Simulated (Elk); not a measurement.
## GaP (F-43m): optical spectra by all-electron TDDFT kernels and BSE

Can a cheap TDDFT kernel stand in for the Bethe-Salpeter equation in GaP (F-43m)?

Program: Elk 11.2.3 (patched build). Level of theory: PBE with a scissors shift, linear response and BSE, all-electron APW+lo. Results are calculated unless marked as measured.

## Step 1: Starting point

It takes space group F-43m (No. 216, cubic). The conventional cell has a = 5.450 Å, b = 5.450 Å, c = 5.450 Å, α = 90.00°, β = 90.00°, γ = 90.00°. Nearest to Ga lie 4 P at 2.36 Å. Nearest to P lie 4 Ga at 2.36 Å. Farther neighbours are not listed.

The cell and positions come from the Crystallography Open Database and are kept as given unless a step says otherwise.

## Step 2: Ground state

elk.in reads:

```
tasks
  0

xctype
  20

rgkmax
  8.5

gmaxvr
  18.0

lmaxapw
  10

lmaxo
  8

nxlo
  2

lorbcnd
  .true.

autolinengy
  .true.

tshift
  .false.

ngridk
  6 6 6

swidth
  0.0005

maxscl
  80

sppath
  './'

avec
  0.0000000000 5.1499761211 5.1499761211
  5.1499761211 0.0000000000 5.1499761211
  5.1499761211 5.1499761211 0.0000000000

atoms
  2
  'Ga.in'
  1
  0.0000000000 0.0000000000 0.0000000000
  'P.in'
  1
  0.2500000000 0.2500000000 0.2500000000
```

Command:

```
$ OMP_NUM_THREADS=4 elk > log
```

Numbers of over 12 decimals in the logs are rounded to 6 here.

The log of the run:

```text
┌─────────────────────────┐
│ Elk code version 11.2.3 │
└─────────────────────────┘

All units are atomic (Hartree, Bohr, etc.)

┌─────────────────────────────────────────────────┐
│ Ground-state run starting from atomic densities │
└─────────────────────────────────────────────────┘

Lattice vectors :
   0.000000000       5.149976121       5.149976121
   5.149976121       0.000000000       5.149976121
   5.149976121       5.149976121       0.000000000

Reciprocal lattice vectors :
 -0.6100208195      0.6100208195      0.6100208195
  0.6100208195     -0.6100208195      0.6100208195
  0.6100208195      0.6100208195     -0.6100208195

Unit cell volume      :    273.1779500
Brillouin zone volume :   0.9080169662

Muffin-tin inner radius fraction :   0.1000000000E-01

Nuclei treated as point charges

Species : 1 (Ga)
 parameters loaded from : Ga.in
 name : gallium
 nuclear charge    :   -31.00000000
 electronic charge :    31.00000000
 atomic mass :    127097.2539
 muffin-tin radius :    2.300874861
 number of radial points in muffin-tin :    993
 inner part over the whole radius :   0.9918843173E-02
 number on inner part of muffin-tin    :    701
 approximate nuclear radius :   0.7562051033E-04
 number of mesh points to nuclear radius :    340
 atomic positions (lattice), magnetic fields (Cartesian) :
  1 :   0.00000000  0.00000000  0.00000000    0.00000000  0.00000000  0.00000000

Species : 2 (P)
 parameters loaded from : P.in
 name : phosphorus
 nuclear charge    :   -15.00000000
 electronic charge :    15.00000000
 atomic mass :    56461.71230
 muffin-tin radius :    2.109135289
 number of radial points in muffin-tin :    793
 inner part over the whole radius :   0.9922710880E-02
 number on inner part of muffin-tin    :    553
 approximate nuclear radius :   0.6081821256E-04
 number of mesh points to nuclear radius :    249
 atomic positions (lattice), magnetic fields (Cartesian) :
  1 :   0.25000000  0.25000000  0.25000000    0.00000000  0.00000000  0.00000000

Total number of atoms per unit cell :    2
Total muffin-tin volume :    90.32403810
 ratio of muffin-tin to unit cell volume :   0.3306417596

Spin treatment :
 spin-unpolarised

Number of Bravais lattice symmetries :   48
Number of crystal symmetries         :   24
Crystal has no inversion symmetry
Complex Hermitian eigensolver will be used

k-point grid :      6     6     6
k-point offset :    0.000000000       0.000000000       0.000000000
k-point set is reduced with full crystal symmetry group
Total number of k-points :       22

Muffin-tin radius times maximum |G+k| :    8.500000000
 using average radius
Maximum |G+k| for APW functions       :    3.854866411
Maximum (1/2)|G+k|²                   :    7.429997525
Maximum |G| for potential and density :    18.00000000
Constant for pseudocharge density :   10
 order of it for each species :   17  17
[...]
core electron kinetic       :      2183.0752397169
 Coulomb                     :     -4513.1634975070
 Coulomb potential           :     -3504.3236583041
 nuclear-nuclear             :     -300.16871567139
 electron-nuclear            :     -4927.7085611855
 Hartree                     :      714.71377934992
 Madelung                    :     -2761.0016683550
 xc potential                :     -130.78769824739
 exchange                    :     -96.816590926596
 correlation                 :     -2.095423
 electron entropic           :    -0.10216947631356E-11
 total energy                :     -2286.6225037099

Difference between fixed linearisation and Fermi energies (dlefe) :  -0.1817788392

Density of states at Fermi energy :   0.1999151551E-06
 (states/Hartree/unit cell)

Estimated indirect band gap :   0.7989639577E-01
 from k-point 1 to k-point 4
Estimated direct band gap   :   0.8369400368E-01
 at k-point 1

Charges :
 core                        :    28.00000000
 valence                     :    18.00000000
 interstitial                :    3.239583442
 muffin-tins (core leakage)
  species : 1 (Ga)
   atom 1                    :    29.43865477     (  0.1323881985E-02)
  species : 2 (P)
   atom 1                    :    13.32176179     (  0.5286944792E-03)
 total in muffin-tins        :    42.76041656
 total calculated charge     :    45.99822804
 total charge                :    46.00000000
 error                       :   0.1771961432E-02

[... loops left out ...]

┌──────────────────┐
│ Loop number : 16 │
└──────────────────┘

Energies :
 Fermi                       :     0.194498
 sum of occupied eigenvalues :     -1305.5779721129
 electron kinetic            :      2326.0305398300
 core electron kinetic       :      2182.7069276499
 Coulomb                     :     -4513.3544495514
 Coulomb potential           :     -3503.1535934010
 nuclear-nuclear             :     -300.16871567139
 electron-nuclear            :     -4929.1376517443
 Hartree                     :      715.95191786423
 Madelung                    :     -2761.7776528510
 xc potential                :     -128.45491854193
 exchange                    :     -96.832198488312
 correlation                 :     -2.098141
 electron entropic           :    -0.10217041958531E-11
 total energy                :     -2286.2542490094

Difference between fixed linearisation and Fermi energies (dlefe) :  -0.1856501905

Density of states at Fermi energy :   0.1999151517E-06
 (states/Hartree/unit cell)

Estimated indirect band gap :   0.6070004500E-01
 from k-point 1 to k-point 16
Estimated direct band gap   :   0.6714336773E-01
 at k-point 1

Charges :
 core                        :    28.00000000
 valence                     :    18.00000000
 interstitial                :    3.287246974
 muffin-tins (core leakage)
  species : 1 (Ga)
   atom 1                    :    29.57084303     (  0.1272801136E-02)
  species : 2 (P)
   atom 1                    :    13.14191000     (  0.5349575379E-03)
 total in muffin-tins        :    42.71275303
 total calculated charge     :    45.99826570
 total charge                :    46.00000000
 error                       :   0.1734300871E-02

┌──────────────────────────────┐
│ Self-consistent loop stopped │
└──────────────────────────────┘

Warning : core states of species 1 leak from the muffin-tin :   0.1272801136E-02

Warning : core states of species 2 leak from the muffin-tin :   0.5349575379E-03

Wrote STATE.OUT
```

It took 19 s on 4 threads of Arm Neoverse V1, shared host; peak memory 0.15 GiB; 60 s of CPU time.

Gap 1.65 eV, least direct gap 1.83 eV on this mesh.

## Step 3: TB09 potential

The TB09 potential is fitted to give wider gaps than a GGA at the cost of a density functional; the difference of the two least direct gaps sets the scissors shift.

Changes to elk.in since step 2:

```diff
@@ -4,3 +4,3 @@
 xctype
-  20
+  100 208 12
 
@@ -18,9 +18,3 @@
 
-nxlo
-  2
-
 lorbcnd
-  .true.
-
-autolinengy
   .true.
@@ -37,3 +31,12 @@
 maxscl
-  80
+  35
+
+mixtype
+  3
+
+epspot
+  1.e-5
+
+epsengy
+  1.0
```

Command:

```
$ OMP_NUM_THREADS=4 elk > log
```

The log of the run:

```text
┌─────────────────────────┐
│ Elk code version 11.2.3 │
└─────────────────────────┘

All units are atomic (Hartree, Bohr, etc.)

┌─────────────────────────────────────────────────┐
│ Ground-state run starting from atomic densities │
└─────────────────────────────────────────────────┘

Lattice vectors :
   0.000000000       5.149976121       5.149976121
   5.149976121       0.000000000       5.149976121
   5.149976121       5.149976121       0.000000000

Reciprocal lattice vectors :
 -0.6100208195      0.6100208195      0.6100208195
[...]
species : 2 (P)
   atom 1                    :    13.19466450     (  0.4844818296E-03)
 total in muffin-tins        :    42.69322346
 total calculated charge     :    45.99848759
 total charge                :    46.00000000
 error                       :   0.1512407195E-02

Tran-Blaha '09 constant c :    1.216522113

┌──────────────────────────────┐
│ Self-consistent loop stopped │
└──────────────────────────────┘

Warning : core states of species 1 leak from the muffin-tin :   0.1137466153E-02

Warning : core states of species 2 leak from the muffin-tin :   0.4844818296E-03

Wrote STATE.OUT
[key lines of the parts left out:]
total energy                :     -2187.0967753127
```

The job ended after 53 s (4 threads; peak memory 0.16 GiB).

Gap 2.36 eV, least direct gap 3.05 eV on this mesh. The potential's own target was not met, but the gap had settled. The shift taken is 1.220 eV.

## Step 4: Shifted mesh for spectra

Spectra converge faster on a mesh shifted off the symmetry points, so the states are solved again there.

Changes to elk.in since step 3:

```diff
@@ -4,3 +4,3 @@
 xctype
-  100 208 12
+  20
 
@@ -18,3 +18,9 @@
 
+nxlo
+  2
+
 lorbcnd
+  .true.
+
+autolinengy
   .true.
@@ -25,3 +31,3 @@
 ngridk
-  6 6 6
+  4 4 4
 
@@ -31,12 +37,9 @@
 maxscl
-  35
+  80
 
-mixtype
-  3
+vkloff
+  0.05 0.15 0.25
 
-epspot
-  1.e-5
-
-epsengy
-  1.0
+nempty
+  10
```

Command:

```
$ OMP_NUM_THREADS=4 elk > log
```

The log of the run:

```text
┌─────────────────────────┐
│ Elk code version 11.2.3 │
└─────────────────────────┘

All units are atomic (Hartree, Bohr, etc.)

┌─────────────────────────────────────────────────┐
│ Ground-state run starting from atomic densities │
└─────────────────────────────────────────────────┘

Lattice vectors :
   0.000000000       5.149976121       5.149976121
   5.149976121       0.000000000       5.149976121
   5.149976121       5.149976121       0.000000000

Reciprocal lattice vectors :
 -0.6100208195      0.6100208195      0.6100208195
[...]
species : 1 (Ga)
   atom 1                    :    29.57036591     (  0.1272697159E-02)
  species : 2 (P)
   atom 1                    :    13.14621296     (  0.5353500267E-03)
 total in muffin-tins        :    42.71657887
 total calculated charge     :    45.99825848
 total charge                :    46.00000000
 error                       :   0.1741522295E-02

┌──────────────────────────────┐
│ Self-consistent loop stopped │
└──────────────────────────────┘

Warning : core states of species 1 leak from the muffin-tin :   0.1272697159E-02

Warning : core states of species 2 leak from the muffin-tin :   0.5353500267E-03

Wrote STATE.OUT
[key lines of the parts left out:]
total energy                :     -2286.2519795311
```

Wall time 43 s (4 threads); peak memory 0.16 GiB; 2.7 min of CPU time.

Gap 1.69 eV, least direct gap 2.21 eV on this mesh.

## Step 5: Independent particles

The simplest spectrum: a sum over transitions, no local fields.

Changes to elk.in since step 4:

```diff
@@ -1,3 +1,4 @@
 tasks
-  0
+  120
+  121
 
@@ -33,8 +34,2 @@
 
-swidth
-  0.0005
-
-maxscl
-  80
-
 vkloff
@@ -44,2 +39,20 @@
   10
+
+swidth
+  0.00551
+
+scissor
+  0.04483
+
+gmaxrf
+  2.5
+
+wplot
+  240 100 0
+  0.0 0.4427
+
+optcomp
+  1 1
+  2 2
+  3 3
```

Command:

```
$ OMP_NUM_THREADS=4 elk > log
```

The log of the run:

```text
┌─────────────────────────────────┐
│ Elk code version 11.2.3 started │
└─────────────────────────────────┘

Info(readinput): the functional depends on the density's gradient
 muffin-tin radial points multiplied by    2.00000
 (not where nrmtscf is given)

┌────────────────────┐
│ Current task : 120 │
└────────────────────┘
Info(checkmt): changed muffin-tin radius of species 1 (Ga) from   2.4000 to   2.3009
Info(checkmt): changed muffin-tin radius of species 2 (P) from   2.2000 to   2.1091

Info(genpmat): 1 of 64 k-points
Info(genpmat): 4 of 64 k-points
[... further progress lines ...]

Info(writepmat):
 momentum matrix elements written to file PMAT.OUT

┌────────────────────┐
│ Current task : 121 │
└────────────────────┘
Info(dielectric): 1 of 64 k-points
Info(dielectric): 2 of 64 k-points
[... further progress lines ...]

Info(dielectric):
 dielectric tensor written to EPSILON_ij.OUT
 optical conductivity written to SIGMA_ij.OUT
 for components
  i = 1, j = 1
  i = 2, j = 2
  i = 3, j = 3

┌──────────────────┐
│ Elk code stopped │
└──────────────────┘
```

Run time: 1.6 s. Hardware: 4 threads; peak memory 0.11 GiB; 5.1 s of CPU time.

ε(0) = 11.04, tallest peak 43.7 at 5.77 eV.

## Step 6: RPA with local fields

Local fields come in through the Hartree kernel.

Changes to elk.in since step 5:

```diff
@@ -1,4 +1,3 @@
 tasks
-  120
-  121
+  320
 
@@ -47,3 +46,3 @@
 gmaxrf
-  2.5
+  1.5
 
@@ -57,2 +56,5 @@
   3 3
+
+fxctype
+  1
```

Command:

```
$ OMP_NUM_THREADS=4 elk > log
```

The log of the run:

```text
┌─────────────────────────────────┐
│ Elk code version 11.2.3 started │
└─────────────────────────────────┘

Info(readinput): the functional depends on the density's gradient
 muffin-tin radial points multiplied by    2.00000
 (not where nrmtscf is given)

┌────────────────────┐
│ Current task : 320 │
└────────────────────┘
Info(checkmt): changed muffin-tin radius of species 1 (Ga) from   2.4000 to   2.3009
Info(checkmt): changed muffin-tin radius of species 2 (P) from   2.2000 to   2.1091
Info(tddftlr): 1 of 64 k-points
Info(tddftlr): 2 of 64 k-points
[... further progress lines ...]

Info(tddftlr):
 Dielectric tensor written to EPSILON_TDDFT_ij.OUT
 Inverse written to EPSINV_TDDFT_ij.OUT
 Macroscopic part written to EPSM_TDDFT_ij.OUT
 for components
  i = 1, j = 1
  i = 2, j = 2
  i = 3, j = 3

 Faraday angle parameters Δδ and Δβ written to FARADAY.OUT
 MOKE Kerr angle written to KERR_TDDFT.OUT
 Magnetic linear dichroism (MLD) spectrum written to MLD.OUT

 Note that the q-vector is zero and therefore the head of the
 tensor is a 3 × 3 matrix and the wings are 3 × ngrf matrices

┌──────────────────┐
│ Elk code stopped │
└──────────────────┘
```

The job ended after 3.7 s (4 threads; peak memory 0.12 GiB).

ε(0) = 10.44, tallest peak 37.4 at 5.77 eV.

## Step 7: Bootstrap kernel

The bootstrap kernel is long-ranged and tied to the screening, and can bind an exciton.

Changes to elk.in since step 6:

```diff
@@ -58,3 +58,3 @@
 fxctype
-  1
+  210
```

Command:

```
$ OMP_NUM_THREADS=4 elk > log
```

The log of the run:

```text
┌─────────────────────────────────┐
│ Elk code version 11.2.3 started │
└─────────────────────────────────┘

Info(readinput): the functional depends on the density's gradient
 muffin-tin radial points multiplied by    2.00000
 (not where nrmtscf is given)

┌────────────────────┐
│ Current task : 320 │
└────────────────────┘
Info(checkmt): changed muffin-tin radius of species 1 (Ga) from   2.4000 to   2.3009
Info(checkmt): changed muffin-tin radius of species 2 (P) from   2.2000 to   2.1091
Info(tddftlr): 1 of 64 k-points
Info(tddftlr): 3 of 64 k-points
[...]
Info(tddftlr): done 10 bootstrap iterations
 head of matrix v⁻¹⸍² f_xc v⁻¹⸍² :   0.8252738187E-01
  multiplied by -4π gives α :   -1.037069666

Info(tddftlr):
 Dielectric tensor written to EPSILON_TDDFT_ij.OUT
 Inverse written to EPSINV_TDDFT_ij.OUT
 Macroscopic part written to EPSM_TDDFT_ij.OUT
 for components
  i = 1, j = 1
  i = 2, j = 2
  i = 3, j = 3

 Faraday angle parameters Δδ and Δβ written to FARADAY.OUT
 MOKE Kerr angle written to KERR_TDDFT.OUT
 Magnetic linear dichroism (MLD) spectrum written to MLD.OUT

 Note that the q-vector is zero and therefore the head of the
 tensor is a 3 × 3 matrix and the wings are 3 × ngrf matrices

┌──────────────────┐
│ Elk code stopped │
└──────────────────┘
```

Wall time 3.7 s (4 threads); peak memory 0.12 GiB.

ε(0) = 11.26, tallest peak 36.8 at 4.12 eV.

## Step 8: Adiabatic LDA kernel

A local kernel lacks the 1/q² term that binds excitons in a solid.

Changes to elk.in since step 7:

```diff
@@ -58,3 +58,3 @@
 fxctype
-  210
+  3
```

Command:

```
$ OMP_NUM_THREADS=4 elk > log
```

The log of the run:

```text
┌─────────────────────────────────┐
│ Elk code version 11.2.3 started │
└─────────────────────────────────┘

Info(readinput): the functional depends on the density's gradient
 muffin-tin radial points multiplied by    2.00000
 (not where nrmtscf is given)

┌────────────────────┐
│ Current task : 320 │
└────────────────────┘
Info(checkmt): changed muffin-tin radius of species 1 (Ga) from   2.4000 to   2.3009
Info(checkmt): changed muffin-tin radius of species 2 (P) from   2.2000 to   2.1091
Info(tddftlr): 1 of 64 k-points
Info(tddftlr): 2 of 64 k-points
[... further progress lines ...]

Info(tddftlr):
 Dielectric tensor written to EPSILON_TDDFT_ij.OUT
 Inverse written to EPSINV_TDDFT_ij.OUT
 Macroscopic part written to EPSM_TDDFT_ij.OUT
 for components
  i = 1, j = 1
  i = 2, j = 2
  i = 3, j = 3

 Faraday angle parameters Δδ and Δβ written to FARADAY.OUT
 MOKE Kerr angle written to KERR_TDDFT.OUT
 Magnetic linear dichroism (MLD) spectrum written to MLD.OUT

 Note that the q-vector is zero and therefore the head of the
 tensor is a 3 × 3 matrix and the wings are 3 × ngrf matrices

┌──────────────────┐
│ Elk code stopped │
└──────────────────┘
```

Run time: 5.1 s. Hardware: 4 threads; peak memory 0.12 GiB.

ε(0) = 10.59, tallest peak 39.2 at 5.77 eV.

## Step 9: Inverse dielectric matrix

The static inverse dielectric matrix screens the electron-hole attraction in the next steps.

Changes to elk.in since step 8:

```diff
@@ -1,3 +1,3 @@
 tasks
-  320
+  180
 
@@ -46,3 +46,3 @@
 gmaxrf
-  1.5
+  2.5
 
@@ -56,5 +56,2 @@
   3 3
-
-fxctype
-  3
```

Command:

```
$ OMP_NUM_THREADS=4 elk > log
```

The log of the run:

```text
┌─────────────────────────────────┐
│ Elk code version 11.2.3 started │
└─────────────────────────────────┘

Info(readinput): the functional depends on the density's gradient
 muffin-tin radial points multiplied by    2.00000
 (not where nrmtscf is given)

┌────────────────────┐
│ Current task : 180 │
└────────────────────┘
Info(checkmt): changed muffin-tin radius of species 1 (Ga) from   2.4000 to   2.3009
Info(checkmt): changed muffin-tin radius of species 2 (P) from   2.2000 to   2.1091

Info(epsinv): 1 of 10 q-points
Info(epsinv): 2 of 10 q-points
[... further progress lines ...]

Info(writeepsinv):
 inverse RPA dielectric function, ϵ⁻¹(G,G',q,w), written to EPSINV.OUT

┌──────────────────┐
│ Elk code stopped │
└──────────────────┘
```

Wall time 55 s (4 threads); peak memory 0.12 GiB.

(Part 1 of 2 ends here.)

[Paths, hosts, dates, memory and timing lines, banners, echoed tables and standing remarks are left out of the program output.]

[Logs are printed without paths, hosts, clocks, repeated set-up lines and the standing remarks that a program may print on its own settings, such as how far it seeks lower states.]

[Runs of the session that timed out or met a known fault of the program may be left out.]

[Hosts, paths, dates, database ids (printed as entryN), source tags and the programs' standing remarks are cut or masked in the printed files.]
